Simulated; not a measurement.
# Cost against accuracy in the optics of TaCl3O (model structure), part 2 of 2

Settings are changed, step by step, from a base run on TaCl3O (model structure). The structure is a model built here, which may or may not match a known phase.

DFT, PBE, plane-wave PAW, default files, scalar-relativistic, independent-particle optical response without local fields.

So far. Step 4 (Functional PBEsol): The static polarisability goes from 1.88 to 1.95 Å, the least direct gap goes from 1.67 to 1.59 eV, the onset goes from 2.67 to 2.58 eV and the strongest peak goes from 3.46 to 3.42 eV, at about the same cost. Step 5 (Coarser mesh, 6×6×1): The static polarisability stays at 1.88 Å, the least direct gap stays at 1.67 eV, the onset stays at 2.67 eV and the strongest peak stays at 3.46 eV, in 36 % of the base run's time.

### Step 7. Line width, 0.3 eV

The broadening is typed; it stands in for lifetimes and for the finite mesh, and it sets peak heights.

The input, input.yaml:

```yaml
crystal:
  lattice:
    - [4.9832620352, 0.0, 0.0]
    - [4.9832620352, 3.8653881772, 0.0]
    - [0.0, 0.0, 19.66]
  atoms:
    - { symbol: Ta, position: [0.0, 0.0, 0.5] }
    - { symbol: Cl, position: [0.0, 0.0, 0.6184473966] }
    - { symbol: Cl, position: [0.5, 0.0, 0.5] }
    - { symbol: Cl, position: [0.0, 0.0, 0.3815526034] }
    - { symbol: O, position: [0.5, 0.5, 0.5] }
kpoints:
  mp_grid: { grid: [9, 9, 1] }
scf:
  occupations: { method: fixed }
hamiltonian:
  xc: pbe
  pseudopotentials: { kind: paw }
output:
  optics:
    e_range: [0, 20]
    de: 0.05
    sigma: 0.3
    nscf_kmesh: { grid: [12, 12, 1] }
    bands: { spectra_wanted_up_to: 20 }
```

Command:

```console
$ dft run input.yaml --threads 4 --pin off --max-ram 8192MiB --backend cpu --events-out ev --progress --plain --runs-dir out
```

Numbers of over 12 decimals in the logs are rounded to 6 here.

The log of the run:

```text
[...]
Crystal: 5 atoms, lattice volume = 378.696 Å³
Basis set: ecut = 420 eV, 7453 PW (Γ)
Bands: 25, of which v1, the nominal top of the filled ones, is band 20 counted from 1 (19 counted from 0)
[...]
k-points: 25 of 81
[...]
SCF 1 converged in 10 iterations: F = -13744.025096 eV  dr2 = 3.30e-12
[...]
SCF converged after 10 iterations
Free energy (F): -13744.025096 eV
[...]
Fermi energy:    -4.684292 eV
[...]
(head of the table of spectra)
# eps_inf(xx yy zz) = 2.206484 2.298158 2.521051
# eps_inf_bands = all
# eps_inf_summed_bands(xx yy zz) = 2.197530 2.291399 2.511673
# eps_inf_completed(xx yy zz) = 2.206484 2.298158 2.521051
# k_sum = mesh_cells
# eps2_relative_error = 0.0004
# eps_inf_relative_error = 0.0041
# f_sum_n_eff(xx yy zz) = 30.936883 31.858583 30.824573 of n_electrons = 40.000000
# f_sum_n_eff_momentum_only(xx yy zz) = 35.961400 36.324953 35.656330
# n_bands = 123
# n_bands_set_by = photon_energy
# valid_up_to_ev = 26.579738
# evaluated_top_ev = 99.250000
# all_electron_strengths = true
# band_completion = completed
# lanczos_steps = 6
# wanted_up_to_ev = 20.000000
# change_inside_cells = 0.0005 (estimated)
```

Wall time 65 s (4 threads of Intel Xeon Platinum 8375C at 2.90GHz (Ice Lake), shared host); peak memory 2.4 GiB.

This step gave:

- static polarisability along x: 1.888 Å
- onset (0.5 % absorbance, or the direct gap if higher): 2.624 eV
- strongest absorbance peak: 14.87 eV
- peak absorbance: 12.12 %
- bands summed: 123
- spectra valid up to: 26.58 eV
- program's estimate of the k-sum error in Im epsilon: 0.04 %
- electrons in the f-sum: 30.94

The absorbance of the free sheet, E ∥ x has structure finer than the step of the table below, so its rows give means over 0.5 eV, whole bins alone (the curve runs from 0 to 20 eV). Peaks (eV: height): base run 3.45: 17.4, 6.45: 14.9, 10.25: 12.9, 11.85: 11.9, 15.35: 13.2; line width, 0.3 eV 3.45: 9.47, 6.50: 10.5, 10.25: 11.1, 11.90: 10.1, 14.85: 12.1.

The runs together, line E ∥ x. Table of absorbance of the free sheet, E ∥ x by photon energy; means over each step:

| photon energy (eV) | base run (%) | line width, 0.3 eV (%) |
| --- | --- | --- |
| 1.0 | 0 | 7.4e-5 |
| 1.5 | 0.00462 | 0.00615 |
| 2.0 | 0.0259 | 0.0268 |
| 2.5 | 0.197 | 0.322 |
| 3.0 | 2.17 | 3.11 |
| 3.5 | 9.55 | 8.35 |
| 4.0 | 3.79 | 4.27 |
| 4.5 | 3.17 | 3.19 |
| 5.0 | 2.70 | 2.76 |
| 5.5 | 2.51 | 2.63 |
| 6.0 | 3.93 | 4.90 |
| 6.5 | 11.1 | 9.71 |
| 7.0 | 5.75 | 6.22 |
| 7.5 | 4.25 | 4.33 |
| 8.0 | 3.64 | 3.79 |
| 8.5 | 4.46 | 4.35 |
| 9.0 | 4.33 | 4.48 |
| 9.5 | 6.00 | 6.16 |
| 10.0 | 10.0 | 9.75 |
| 10.5 | 10.2 | 10.2 |
| 11.0 | 9.03 | 8.89 |
| 11.5 | 8.19 | 8.76 |
| 12.0 | 10.1 | 9.67 |
| 12.5 | 7.63 | 7.74 |
| 13.0 | 7.29 | 7.31 |
| 13.5 | 7.55 | 7.70 |
| 14.0 | 9.09 | 9.06 |
| 14.5 | 11.0 | 11.0 |
| 15.0 | 12.1 | 12.1 |
| 15.5 | 11.2 | 11.1 |
| 16.0 | 8.64 | 8.48 |
| 16.5 | 5.01 | 5.34 |
| 17.0 | 4.33 | 4.29 |
| 17.5 | 4.01 | 4.06 |
| 18.0 | 4.20 | 4.18 |
| 18.5 | 4.08 | 4.00 |
| 19.0 | 3.48 | 3.62 |
| 19.5 | 3.96 | 3.90 |

The static polarisability hardly moves (1.884 to 1.888 Å), the least direct gap stays at 1.67 eV, the onset goes from 2.67 to 2.62 eV and the strongest peak, at 3.46 eV before, now lies at 14.9 eV, at about the same cost.

### Step 8. Scissors of 1 eV

A scissors shift moves all empty bands up rigidly, as a cheap stand-in for the quasiparticle correction.

input.yaml, as its differences from that of step 7:

```diff
@@ -22,3 +22,4 @@
     de: 0.05
-    sigma: 0.3
+    sigma: 0.1
+    scissors: 1.0
     nscf_kmesh: { grid: [12, 12, 1] }
```

The log of the run:

```text
[...]
Crystal: 5 atoms, lattice volume = 378.696 Å³
Basis set: ecut = 420 eV, 7453 PW (Γ)
Bands: 25, of which v1, the nominal top of the filled ones, is band 20 counted from 1 (19 counted from 0)
[...]
k-points: 25 of 81
[...]
SCF 1 converged in 10 iterations: F = -13744.025096 eV  dr2 = 3.30e-12
[...]
SCF converged after 10 iterations
Free energy (F): -13744.025096 eV
[...]
Fermi energy:    -4.684292 eV
[...]
(head of the table of spectra)
# eps_inf(xx yy zz) = 2.023004 2.092621 2.266550
# eps_inf_bands = all
# eps_inf_summed_bands(xx yy zz) = 2.012179 2.085018 2.255673
# eps_inf_completed(xx yy zz) = 2.023004 2.092621 2.266550
# k_sum = mesh_cells
# eps2_relative_error = 0.0013
# eps_inf_relative_error = 0.0041
# f_sum_n_eff(xx yy zz) = 30.362030 31.574691 30.333216 of n_electrons = 40.000000
# f_sum_n_eff_momentum_only(xx yy zz) = 35.367436 35.904943 35.122250
# n_bands = 110
# n_bands_set_by = photon_energy
# valid_up_to_ev = 25.998927
# evaluated_top_ev = 96.650000
# all_electron_strengths = true
# band_completion = completed
# lanczos_steps = 7
# wanted_up_to_ev = 20.000000
# change_inside_cells = 0.0007 (estimated)
```

The job ended after 70 s (4 threads; peak memory 2.3 GiB).

Numbers from this step:

```
static polarisability along x                         : 1.600 Å
onset (0.5 % absorbance, or the direct gap if higher) : 3.648 eV
strongest absorbance peak                             : 4.458 eV
peak absorbance                                       : 21.29 %
least direct gap on the mesh                          : 2.668 eV
bands summed                                          : 110
spectra valid up to                                   : 26.00 eV
program's estimate of the k-sum error in Im epsilon   : 0.13 %
electrons in the f-sum                                : 30.36
```

The absorbance of the free sheet, E ∥ x has structure finer than the step of the table below, so its rows give means over 1 eV, whole bins alone (the curve runs from 0 to 20 eV). Peaks (eV: height): base run 3.5: 17.4, 6.5: 14.9, 10.2: 12.9, 11.8: 11.9, 15.3: 13.2; scissors of 1 eV 4.5: 21.2, 7.5: 16.8, 11.2: 13.9, 12.8: 12.8, 16.4: 13.9.

The runs together, line E ∥ x. Absorbance of the free sheet, E ∥ x against photon energy; means over each step:

| photon energy (eV) | base run (%) | scissors of 1 eV (%) |
| --- | --- | --- |
| 1 | 0 | 0 |
| 2 | 0.0227 | 0 |
| 3 | 4.19 | 0.0337 |
| 4 | 4.40 | 5.29 |
| 5 | 2.79 | 5.44 |
| 6 | 5.72 | 3.33 |
| 7 | 6.41 | 6.55 |
| 8 | 3.90 | 7.26 |
| 9 | 4.57 | 4.36 |
| 10 | 9.63 | 5.05 |
| 11 | 8.70 | 10.5 |
| 12 | 9.25 | 9.41 |
| 13 | 7.26 | 9.94 |
| 14 | 8.99 | 7.77 |
| 15 | 12.1 | 9.57 |
| 16 | 8.24 | 12.8 |
| 17 | 4.25 | 8.70 |
| 18 | 4.17 | 4.48 |
| 19 | 3.72 | 4.39 |

The static polarisability goes from 1.88 to 1.60 Å, the least direct gap goes from 1.67 to 2.67 eV, the onset goes from 2.67 to 3.65 eV and the strongest peak goes from 3.46 to 4.46 eV, at about the same cost.

### Step 9. Runs side by side

Missteps, static runs and runs along another axis are left out of this table.

Times are for 4 threads of Intel Xeon Platinum 8375C at 2.90GHz (Ice Lake), shared host. The series side by side:

| no. | run | strongest absorbance peak (eV) | least direct gap on the mesh (eV) | static polarisability along x (Å) | onset (0.5 % absorbance, or the direct gap if higher) (eV) | time | memory (GiB) |
| --- | --- | --- | --- | --- | --- | --- | --- |
| 1 | spectrum | 3.459 | 1.668 | 1.884 | 2.669 | 77 s | 2.4 |
| 2 | functional PBEsol | 3.420 | 1.589 | 1.948 | 2.578 | 82 s | 2.3 |
| 3 | coarser mesh, 6×6×1 | 3.459 | 1.668 | 1.884 | 2.669 | 28 s | 1.7 |
| 4 | line width, 0.3 eV | 14.87 | 1.668 | 1.888 | 2.624 | 65 s | 2.4 |
| 5 | scissors of 1 eV | 4.458 | 2.668 | 1.600 | 3.648 | 70 s | 2.3 |

### Step 10. Summary of results

* static polarisability along x: 1.88 Å
* onset (0.5 % absorbance, or the direct gap if higher): 2.67 eV
* strongest absorbance peak: 3.46 eV
* peak absorbance: 17.4 %

**Reading.** The static polarisability, missteps apart, moves most in “scissors of 1 eV” (-15 %) and “functional PBEsol” (+3 %). It changes by under 1 % in “line width, 0.3 eV” and “coarser mesh, 6×6×1”. The absorbance passes 0.5 % only at 2.67 eV, 1.00 eV above the least direct gap: the lowest transitions are weak or forbidden for this polarisation, or few states take part. Excitons and phonon-assisted transitions are missing, and so are local fields; PBE gaps are as a rule too small, which pulls the onset down and the polarisability up. In the base run ε includes the program's bounded estimate of what the bands above those summed add. Spin-orbit coupling is left out although heavy atoms are present. In the base run the cell is 19.7 Å high, and the in-plane polarisability is (ε − 1) times that height over 4π; a run in another cell uses its own height.

[Logs are printed without paths, hosts, clocks, repeated set-up lines and the standing remarks that a program may print on its own settings, such as how far it seeks lower states.]

[Hosts, paths, dates, database ids (printed as entryN), source tags and the programs' standing remarks are cut or masked in the printed files.]
